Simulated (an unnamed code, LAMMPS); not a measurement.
# Charge trapping in a frame of ionic liquid BMIM+ acetate from 350 K (160 atoms)

Does an extra electron or hole in a frame of ionic liquid BMIM+ acetate from 350 K (160 atoms) stay spread out, or do the atoms trap it?

Main program and level: unnamed code; Kohn-Sham DFT, PBE+D4, PAW (set soft_2), plane waves.

### 1. Set-up

The cell holds 160 atoms: 50 C, 10 N, 90 H and 10 O. Cell: a = 11.639 Å, b = 11.639 Å, c = 11.639 Å, α = 90.0°, β = 90.0°, γ = 90.0°. 5 BMIM+, 5 acetate placed at random, at 1.04 g/cm³; overlaps pushed apart, then 10 ps at 700 K with MMFF94 bonds, angles, torsions, charges and radii (Halgren, J. Comput. Chem. 17, 490 (1996)) in harmonic and 12-6 forms; charges of ions scaled by 0.8. Snapshot after 30 ps at 350 K and fixed volume.

Limits known from the start: The network of contacts between molecules at the start is that of the classical potential that made the cell, and needn't be the one that DFT or experiment would give. Only the Γ point is sampled, in a cell whose shortest periodic width is 12 Å. The liquid is relaxed first, so the results are those of a frozen frame at zero temperature.

### 2. Single point at the start

The forces at the start show how far the geometry lies from a minimum of this functional.

File input.yaml:

```yaml
crystal:
  lattice:
    - [11.63918, 0.0, 0.0]
    - [0.0, 11.63918, 0.0]
    - [0.0, 0.0, 11.63918]
  atoms:
    - { symbol: C, position: [0.76656, 0.08539, 0.83518] }
    - { symbol: C, position: [0.82926, 0.15316, 0.74224] }
    - { symbol: C, position: [0.74786, 0.2188, 0.66635] }
    - { symbol: C, position: [0.81789, 0.26348, 0.56616] }
    - { symbol: "N", position: [0.7603, 0.37107, 0.5213] }
    - { symbol: C, position: [0.65361, 0.37371, 0.46402] }
    - { symbol: C, position: [0.63754, 0.48163, 0.42115] }
    - { symbol: "N", position: [0.73908, 0.5396, 0.45075] }
    - { symbol: C, position: [0.76986, 0.66053, 0.42963] }
    - { symbol: C, position: [0.80359, 0.47471, 0.51997] }
    - { symbol: H, position: [0.81857, 0.04125, 0.89793] }
    - { symbol: H, position: [0.71722, 0.02159, 0.79023] }
    - { symbol: H, position: [0.7045, 0.14039, 0.88823] }
    - { symbol: H, position: [0.88017, 0.09404, 0.69047] }
    - { symbol: H, position: [0.89034, 0.2078, 0.78374] }
    - { symbol: H, position: [0.70951, 0.28451, 0.71572] }
    - { symbol: H, position: [0.6824, 0.1628, 0.63534] }
    - { symbol: H, position: [0.9027, 0.28808, 0.59546] }
    - { symbol: H, position: [0.82124, 0.2034, 0.49381] }
    - { symbol: H, position: [0.61314, 0.29292, 0.45574] }
    - { symbol: H, position: [0.57619, 0.52411, 0.37126] }
    - { symbol: H, position: [0.80304, 0.70229, 0.50749] }
    - { symbol: H, position: [0.84473, 0.65344, 0.37127] }
    - { symbol: H, position: [0.69695, 0.70111, 0.3943] }
    - { symbol: H, position: [0.88437, 0.4992, 0.55698] }
    - { symbol: C, position: [0.40248, 0.74203, 0.24386] }
    - { symbol: C, position: [0.42319, 0.79397, 0.35481] }
    - { symbol: C, position: [0.37698, 0.72645, 0.45953] }
    - { symbol: C, position: [0.24549, 0.74631, 0.48708] }
    - { symbol: "N", position: [0.18297, 0.67521, 0.41339] }
    - { symbol: C, position: [0.10319, 0.70084, 0.32667] }
    - { symbol: C, position: [0.05339, 0.59777, 0.30255] }
    [... 122 atom lines left out ...]
    - { symbol: C, position: [0.4298, 0.87038, 0.81502] }
    - { symbol: O, position: [0.52457, 0.92665, 0.83059] }
    - { symbol: O, position: [0.35916, 0.86983, 0.73192] }
    - { symbol: H, position: [0.46921, 0.7984, 0.97251] }
    - { symbol: H, position: [0.32186, 0.81616, 0.955] }
    - { symbol: H, position: [0.38651, 0.70164, 0.88562] }
kpoints:
  mp_grid: { grid: [1, 1, 1] }
hamiltonian:
  xc: pbe
  dispersion: d4
scf:
  occupations: { method: fixed }
output:
  forces: true
```

Run with:

```sh
> dft run input.yaml --threads 4 --pin off --max-ram 8192MiB --backend cpu --events-out ev --progress --plain --runs-dir out
```

Numbers of over 12 decimals in the logs are rounded to 6 here.

What it wrote:

```text
[...]
Pseudopotentials: kind: paw
Pseudopotential: C, paw, valence charge 4, recommended cutoff 420 eV (normal), C.paw
Pseudopotential: N, paw, valence charge 5, recommended cutoff 420 eV (normal), N.paw
Pseudopotential: H, paw, valence charge 1, recommended cutoff 420 eV (normal), H.paw
Pseudopotential: O, paw, valence charge 6, recommended cutoff 420 eV (normal), O.paw
[... 5 lines on functional and potentials left out ...]
Crystal: 160 atoms, lattice volume = 1576.766 Å³
Basis set: ecut = 420 eV, 31031 PW (Γ), exchange–correlation on 160×160×160 points (8 copies of the dense FFT grid, shifted against one another)
Bands: 360, of which v1, the nominal top of the filled ones, is band 200 counted from 1 (199 counted from 0)
Symmetry: 1 space group operations
Space group: P1 (ITA 1), of the structure as read, at distance tolerance 1.2e-4 Å
k-points: 1
[... 9 lines on functional and potentials left out ...]
Initial density: superposition of atomic densities (neutral atoms: chi_scale 0, normalization atom), corrected by the library's trained network
Initial wavefunctions: pseudopotential atomic-orbital guess
[...]
SCF iter   1: F=—  HF=-23500.803094 eV  |F-HF|=—  |Δ(HF+E_count)|=         —  Δρ=7.67e-3  dr2=1.77e0  ethr=1.77e-3  ⟨swp⟩=5.0  Hψ=1142  notcnv=0  defer=157
preconditioner: auto → Resta (q_TF=auto, 2.171 Å⁻¹)  ε∞=2.4  [insulator: Δε(μ)=3.082 eV  Ē_g=15.595 eV  n_scr=256 (ndim 8)  ℏωp=18.3 eV  f_vac=0.202  ε∞_Penn≈2.4]
SCF iter   2: F=—  HF=-23500.331971 eV  |F-HF|=—  |Δ(HF+E_count)|=   4.71e-1  Δρ=3.78e-3  dr2=3.27e-1  ethr=4.42e-4  ⟨swp⟩=2.0  Hψ=428  notcnv=0  defer=157
SCF iter   3: F=—  HF=-23500.260767 eV  |F-HF|=—  |Δ(HF+E_count)|=   7.12e-2  Δρ=1.83e-3  dr2=9.80e-2  ethr=8.17e-5  ⟨swp⟩=2.0  Hψ=402  notcnv=0  defer=57
automatic band count: iteration 3 solves 259 bands in place of 360: the levels show a gap, and the empty bands left out lie too high to hold charge; the band table lists the bands solved (type scf.n_extra_bands for more)
SCF iter   4: F=—  HF=-23500.236813 eV  |F-HF|=—  |Δ(HF+E_count)|=   2.40e-2  Δρ=8.67e-4  dr2=1.43e-2  ethr=2.45e-5  ⟨swp⟩=3.0  Hψ=403  notcnv=0  defer=57
SCF iter   5: F=—  HF=-23500.235309 eV  |F-HF|=—  |Δ(HF+E_count)|=   1.50e-3  Δρ=4.78e-4  dr2=3.25e-3  ethr=3.57e-6  ⟨swp⟩=3.0  Hψ=470  notcnv=0  defer=57
[...]
SCF iter  10: F=—  HF=-23500.235266 eV  |F-HF|=—  |Δ(HF+E_count)|=   2.40e-7  Δρ=4.67e-6  dr2=3.27e-7  ethr=5.18e-10  ⟨swp⟩=3.0  Hψ=413  notcnv=0  defer=54
SCF iter  11: F=-23500.235266 eV  HF=-23500.235266 eV  |F-HF|=8.37e-9  |Δ(HF+E_count)|=   8.44e-8  Δρ=1.59e-6  dr2=4.30e-8  ethr=2.50e-11  ⟨swp⟩=5.0  Hψ=856  notcnv=0
SCF 1 converged in 11 iterations: F = -23500.235266 eV  dr2 = 4.30e-8
[...]
SCF converged after 11 iterations
Free energy (F): -23500.235266 eV
Harris-Foulkes:  -23500.235266 eV  (|F-HF|=8.37e-9)
Internal energy: -23500.235266 eV  (E = F + TS)
E sigma→0 (E₀):  -23500.235266 eV
Fermi energy:    1.030137 eV
--- Per-component energies (eV) ---
[...]
Σ components = -23500.235266   (vs F -23500.235266, Δ=0.00e0)
--- Forces (eV/Å), atoms counted from 1 ---
  atom   1  C     -1.05389258     1.00975687     0.23166470
  atom   2  C     -0.10426574    -1.11395597     0.95124472
  atom   3  C      1.54539909    -0.76089489    -0.35269776
  atom   4  C     -1.50515044     1.39635066    -0.10979970
[...]
atom 160  H      0.18711062     0.87644101     0.09970750
  max |Σ_I F_I| component: 1.57e-4 eV/Å
```

It took 12 s on 4 threads of Arm Neoverse V2, shared host; peak memory 1.7 GiB.

Reading the cycles: dr2 is the Hartree energy of the density residual (eV), the measure of convergence; HF is the Harris–Foulkes estimate of the energy, which meets the free energy F at convergence.

The r.m.s. force at the start is 1.0 eV/Å.

### 3. Relaxation

With the cell held, the atoms are moved downhill towards a nearby minimum.

File input.yaml:

```yaml
crystal:
  lattice:
    - [11.63918, 0.0, 0.0]
    - [0.0, 11.63918, 0.0]
    - [0.0, 0.0, 11.63918]
  atoms:
    [... the 160 atom lines of step 2 ...]
kpoints:
  mp_grid: { grid: [1, 1, 1] }
hamiltonian:
  xc: pbe
  dispersion: d4
scf:
  occupations: { method: fixed }
output:
  forces: true
relax:
  f_tol: 0.06
  max_steps: 150
```

What it wrote:

```text
[...]
Crystal: 160 atoms, lattice volume = 1576.766 Å³
Basis set: ecut = 420 eV, 31031 PW (Γ), exchange–correlation on 160×160×160 points (8 copies of the dense FFT grid, shifted against one another)
Bands: 360, of which v1, the nominal top of the filled ones, is band 200 counted from 1 (199 counted from 0)
Symmetry: 1 space group operations
[...]
k-points: 1
[...]
SCF iter   1: F=—  HF=-23500.803094 eV  |F-HF|=—  |Δ(HF+E_count)|=         —  Δρ=7.67e-3  dr2=1.77e0  ethr=1.77e-3  ⟨swp⟩=5.0  Hψ=1142  notcnv=0  defer=157
[...]
SCF iter   7: F=-23500.235241 eV  HF=-23500.235246 eV  |F-HF|=4.66e-6  |Δ(HF+E_count)|=   8.52e-5  Δρ=6.44e-5  dr2=6.91e-5  ethr=2.25e-8  ⟨swp⟩=3.0  Hψ=936  notcnv=0
SCF 1 converged in 7 iterations: F = -23500.235241 eV  dr2 = 6.91e-5
[...]
relax step   1: F+E_penalty+E_count = -23500.23524094 eV  Δ(F+E_penalty+E_count) = +0.000e0 eV  max|allowed force component| = 4.199e0 eV/Å  Δτ_max = 0.0000 Å  (7 SCF iters, dr2 threshold 9.00e-5 eV, accepted)
[... from here on, the SCF cycles and remarks between the steps are left out ...]
relax step   2: F+E_penalty+E_count = -23505.73863998 eV  Δ(F+E_penalty+E_count) = -5.503e0 eV  max|allowed force component| = 2.799e0 eV/Å  Δτ_max = 0.1950 Å  (7 SCF iters, dr2 threshold 1.00e-4 eV, accepted)
relax step   3: F+E_penalty+E_count = -23507.07009233 eV  Δ(F+E_penalty+E_count) = -1.331e0 eV  max|allowed force component| = 2.910e0 eV/Å  Δτ_max = 0.1908 Å  (7 SCF iters, dr2 threshold 1.00e-4 eV, accepted)
relax step   4: F+E_penalty+E_count = -23507.87065387 eV  Δ(F+E_penalty+E_count) = -8.006e-1 eV  max|allowed force component| = 2.479e0 eV/Å  Δτ_max = 0.1942 Å  (7 SCF iters, dr2 threshold 1.00e-4 eV, accepted)
relax step   5: F+E_penalty+E_count = -23508.48234707 eV  Δ(F+E_penalty+E_count) = -6.117e-1 eV  max|allowed force component| = 1.378e0 eV/Å  Δτ_max = 0.1937 Å  (7 SCF iters, dr2 threshold 1.00e-4 eV, accepted)
relax step   6: F+E_penalty+E_count = -23508.74967957 eV  Δ(F+E_penalty+E_count) = -2.673e-1 eV  max|allowed force component| = 1.088e0 eV/Å  Δτ_max = 0.1912 Å  (7 SCF iters, dr2 threshold 1.00e-4 eV, accepted)
relax step   7: F+E_penalty+E_count = -23508.91106057 eV  Δ(F+E_penalty+E_count) = -1.614e-1 eV  max|allowed force component| = 6.855e-1 eV/Å  Δτ_max = 0.1580 Å  (7 SCF iters, dr2 threshold 1.00e-4 eV, accepted)
relax step   8: F+E_penalty+E_count = -23509.01861018 eV  Δ(F+E_penalty+E_count) = -1.075e-1 eV  max|allowed force component| = 2.839e-1 eV/Å  Δτ_max = 0.1334 Å  (6 SCF iters, dr2 threshold 1.00e-4 eV, accepted)
relax step   9: F+E_penalty+E_count = -23509.08492498 eV  Δ(F+E_penalty+E_count) = -6.631e-2 eV  max|allowed force component| = 4.315e-1 eV/Å  Δτ_max = 0.1560 Å  (8 SCF iters, dr2 threshold 1.38e-5 eV, accepted)
relax step  10: F+E_penalty+E_count = -23509.10925039 eV  Δ(F+E_penalty+E_count) = -2.433e-2 eV  max|allowed force component| = 6.295e-1 eV/Å  Δτ_max = 0.1408 Å  (7 SCF iters, dr2 threshold 3.19e-5 eV, accepted)
relax step  11: F+E_penalty+E_count = -23509.15867361 eV  Δ(F+E_penalty+E_count) = -4.942e-2 eV  max|allowed force component| = 1.948e-1 eV/Å  Δτ_max = 0.0500 Å  (5 SCF iters, dr2 threshold 1.00e-4 eV, accepted)
relax step  12: F+E_penalty+E_count = -23509.18433676 eV  Δ(F+E_penalty+E_count) = -2.566e-2 eV  max|allowed force component| = 2.250e-1 eV/Å  Δτ_max = 0.2000 Å  (8 SCF iters, dr2 threshold 3.64e-6 eV, accepted)
relax step  13: F+E_penalty+E_count = -23509.21004252 eV  Δ(F+E_penalty+E_count) = -2.571e-2 eV  max|allowed force component| = 2.484e-1 eV/Å  Δτ_max = 0.1137 Å  (8 SCF iters, dr2 threshold 4.85e-6 eV, accepted)
relax step  14: F+E_penalty+E_count = -23509.22713240 eV  Δ(F+E_penalty+E_count) = -1.709e-2 eV  max|allowed force component| = 2.300e-1 eV/Å  Δτ_max = 0.1081 Å  (6 SCF iters, dr2 threshold 6.17e-5 eV, accepted)
relax step  15: F+E_penalty+E_count = -23509.24531947 eV  Δ(F+E_penalty+E_count) = -1.819e-2 eV  max|allowed force component| = 2.491e-1 eV/Å  Δτ_max = 0.1558 Å  (7 SCF iters, dr2 threshold 4.53e-5 eV, accepted)
relax step  16: F+E_penalty+E_count = -23509.26326088 eV  Δ(F+E_penalty+E_count) = -1.794e-2 eV  max|allowed force component| = 2.815e-1 eV/Å  Δτ_max = 0.1091 Å  (6 SCF iters, dr2 threshold 5.32e-5 eV, accepted)
relax step  17: F+E_penalty+E_count = -23509.27949174 eV  Δ(F+E_penalty+E_count) = -1.623e-2 eV  max|allowed force component| = 4.358e-1 eV/Å  Δτ_max = 0.1781 Å  (7 SCF iters, dr2 threshold 7.92e-5 eV, accepted)
relax step  18: F+E_penalty+E_count = -23509.28984465 eV  Δ(F+E_penalty+E_count) = -1.035e-2 eV  max|allowed force component| = 4.211e-1 eV/Å  Δτ_max = 0.0752 Å  (6 SCF iters, dr2 threshold 1.00e-4 eV, accepted)
relax step  19: F+E_penalty+E_count = -23509.31936351 eV  Δ(F+E_penalty+E_count) = -2.952e-2 eV  max|allowed force component| = 3.014e-1 eV/Å  Δτ_max = 0.0433 Å  (5 SCF iters, dr2 threshold 1.00e-4 eV, accepted)
[...]
relax step  24: F+E_penalty+E_count = -23509.44339125 eV  Δ(F+E_penalty+E_count) = -2.455e-2 eV  max|allowed force component| = 3.513e-1 eV/Å  Δτ_max = 0.1953 Å  (6 SCF iters, dr2 threshold 1.00e-4 eV, accepted)
relax step  25: F+E_penalty+E_count = -23509.42098043 eV  Δ(F+E_penalty+E_count) = +2.241e-2 eV  max|allowed force component| = 8.030e-1 eV/Å  Δτ_max = 0.1951 Å  (7 SCF iters, dr2 threshold 6.13e-5 eV, rejected (line search))
relax step  26: F+E_penalty+E_count = -23509.46814144 eV  Δ(F+E_penalty+E_count) = -2.475e-2 eV  max|allowed force component| = 1.732e-1 eV/Å  Δτ_max = 0.0948 Å  (9 SCF iters, accepted)
[...]
relax step  33: F+E_penalty+E_count = -23509.50393649 eV  Δ(F+E_penalty+E_count) = +1.779e-2 eV  max|allowed force component| = 4.993e-1 eV/Å  Δτ_max = 0.1959 Å  (7 SCF iters, dr2 threshold 4.10e-5 eV, rejected (line search))
relax step  34: F+E_penalty+E_count = -23509.53282502 eV  Δ(F+E_penalty+E_count) = -1.109e-2 eV  max|allowed force component| = 1.629e-1 eV/Å  Δτ_max = 0.0658 Å  (10 SCF iters, accepted)
[...]
relax step  37: F+E_penalty+E_count = -23509.54847981 eV  Δ(F+E_penalty+E_count) = -5.632e-3 eV  max|allowed force component| = 2.820e-1 eV/Å  Δτ_max = 0.0773 Å  (6 SCF iters, dr2 threshold 6.70e-5 eV, accepted)
relax step  38: F+E_penalty+E_count = -23509.55549992 eV  Δ(F+E_penalty+E_count) = -7.020e-3 eV  max|allowed force component| = 2.958e-1 eV/Å  Δτ_max = 0.1075 Å  (6 SCF iters, dr2 threshold 7.95e-5 eV, accepted)
relax step  39: F+E_penalty+E_count = -23509.56137031 eV  Δ(F+E_penalty+E_count) = -5.870e-3 eV  max|allowed force component| = 2.910e-1 eV/Å  Δτ_max = 0.1030 Å  (6 SCF iters, dr2 threshold 8.75e-5 eV, accepted)
relax step  40: F+E_penalty+E_count = -23509.56501670 eV  Δ(F+E_penalty+E_count) = -3.646e-3 eV  max|allowed force component| = 2.767e-1 eV/Å  Δτ_max = 0.1155 Å  (6 SCF iters, dr2 threshold 8.20e-5 eV, accepted)
relax step  41: F+E_penalty+E_count = -23509.56115108 eV  Δ(F+E_penalty+E_count) = +3.866e-3 eV  max|allowed force component| = 3.369e-1 eV/Å  Δτ_max = 0.1649 Å  (6 SCF iters, dr2 threshold 6.92e-5 eV, rejected (line search))
relax step  42: F+E_penalty+E_count = -23509.57392013 eV  Δ(F+E_penalty+E_count) = -8.903e-3 eV  max|allowed force component| = 1.701e-1 eV/Å  Δτ_max = 0.0773 Å  (9 SCF iters, accepted)
relax step  43: F+E_penalty+E_count = -23509.56983314 eV  Δ(F+E_penalty+E_count) = +4.087e-3 eV  max|allowed force component| = 4.243e-1 eV/Å  Δτ_max = 0.0968 Å  (7 SCF iters, dr2 threshold 1.09e-5 eV, rejected (line search))
relax step  44: F+E_penalty+E_count = -23509.57881173 eV  Δ(F+E_penalty+E_count) = -4.892e-3 eV  max|allowed force component| = 6.825e-2 eV/Å  Δτ_max = 0.0470 Å  (9 SCF iters, accepted)
relax step  45: F+E_penalty+E_count = -23509.58125220 eV  Δ(F+E_penalty+E_count) = -2.440e-3 eV  max|allowed force component| = 4.787e-2 eV/Å  Δτ_max = 0.0488 Å  (9 SCF iters, accepted)
relax step  46: F+E_penalty+E_count = -23509.58406939 eV  Δ(F+E_penalty+E_count) = -2.817e-3 eV  max|allowed force component| = 4.074e-2 eV/Å  Δτ_max = 0.0733 Å  (9 SCF iters, accepted)
relax step  47: F+E_penalty+E_count = -23509.58595847 eV  Δ(F+E_penalty+E_count) = -1.889e-3 eV  max|allowed force component| = 9.520e-2 eV/Å  Δτ_max = 0.0983 Å  (10 SCF iters, accepted)
relax step  48: F+E_penalty+E_count = -23509.58696702 eV  Δ(F+E_penalty+E_count) = -1.009e-3 eV  max|allowed force component| = 7.300e-2 eV/Å  Δτ_max = 0.0049 Å  (4 SCF iters, dr2 threshold 6.56e-6 eV, accepted)
relax step  49: F+E_penalty+E_count = -23509.59111562 eV  Δ(F+E_penalty+E_count) = -4.149e-3 eV  max|allowed force component| = 5.000e-2 eV/Å  Δτ_max = 0.0761 Å  (9 SCF iters, accepted)
relax step  50: F+E_penalty+E_count = -23509.59218844 eV  Δ(F+E_penalty+E_count) = -1.073e-3 eV  max|allowed force component| = 1.140e-1 eV/Å  Δτ_max = 0.0961 Å  (9 SCF iters, accepted)
relax step  51: F+E_penalty+E_count = -23509.59440629 eV  Δ(F+E_penalty+E_count) = -2.218e-3 eV  max|allowed force component| = 8.713e-2 eV/Å  Δτ_max = 0.0487 Å  (6 SCF iters, dr2 threshold 6.09e-6 eV, accepted)
relax step  52: F+E_penalty+E_count = -23509.59698391 eV  Δ(F+E_penalty+E_count) = -2.578e-3 eV  max|allowed force component| = 7.682e-2 eV/Å  Δτ_max = 0.0227 Å  (6 SCF iters, dr2 threshold 4.44e-6 eV, accepted)
relax step  53: F+E_penalty+E_count = -23509.59992447 eV  Δ(F+E_penalty+E_count) = -2.941e-3 eV  max|allowed force component| = 1.112e-1 eV/Å  Δτ_max = 0.0974 Å  (10 SCF iters, accepted)
relax step  54: F+E_penalty+E_count = -23509.60202416 eV  Δ(F+E_penalty+E_count) = -2.100e-3 eV  max|allowed force component| = 7.929e-2 eV/Å  Δτ_max = 0.0918 Å  (7 SCF iters, dr2 threshold 9.62e-6 eV, accepted)
relax step  55: F+E_penalty+E_count = -23509.60379570 eV  Δ(F+E_penalty+E_count) = -1.772e-3 eV  max|allowed force component| = 6.634e-2 eV/Å  Δτ_max = 0.0078 Å  (7 SCF iters, accepted)
relax step  56: F+E_penalty+E_count = -23509.60816992 eV  Δ(F+E_penalty+E_count) = -4.374e-3 eV  max|allowed force component| = 4.469e-2 eV/Å  Δτ_max = 0.0607 Å  (9 SCF iters, accepted)
SCF converged after 9 iterations
Free energy (F): -23509.608170 eV
[...]
Internal energy: -23509.608170 eV  (E = F + TS)
E sigma→0 (E₀):  -23509.608170 eV
Fermi energy:    0.554153 eV
[...]
Σ components = -23509.608170   (vs F -23509.608170, Δ=0.00e0)
--- Forces (eV/Å), atoms counted from 1 ---
  atom   1  C     -0.00337430    -0.00010254     0.00036318
  atom   2  C      0.00311644     0.00269298    -0.00190999
  atom   3  C     -0.00731438     0.00468373    -0.00410148
  atom   4  C      0.00776701    -0.00663818     0.00293313
[...]
atom 160  H     -0.00508085     0.00408445    -0.00480914
  max |Σ_I F_I| component: 1.45e-4 eV/Å
--- Relaxed structure (56 steps of the walk, 52 accepted, 0 SCFs on fresh bases) ---
  F+E_penalty+E_count = -23509.60816992 eV   max|allowed force component| = 4.469e-2 eV/Å
  atoms:
    - { symbol: C, position: [0.730144, 0.060445, 0.853877] }
    - { symbol: C, position: [0.805846, 0.129691, 0.772199] }
    - { symbol: C, position: [0.736954, 0.209321, 0.694037] }
    - { symbol: C, position: [0.813915, 0.267123, 0.605674] }
[...]
- { symbol: H, position: [0.504851, 0.820092, 0.905773] }
```

The job ended after 9 min (4 threads; peak memory 1.7 GiB; 35 min of CPU time).

The relaxation converged after 56 steps, 9.37 eV below its start, with a largest force component of 0.045 eV/Å.

(Part 1 of 4 ends here.)

[Logs are printed without paths, hosts, clocks, repeated set-up lines and the standing remarks that a program may print on its own settings, such as how far it seeks lower states.]

[Hosts, paths, dates, database ids (printed as entryN), source tags and the programs' standing remarks are cut or masked in the printed files.]

[The MMFF94 radii named for the starting cell were scaled by 0.96; in molecules described by MMFF94, hydrogen bound to N, O or S took a small fixed 12-6 site in their place.]
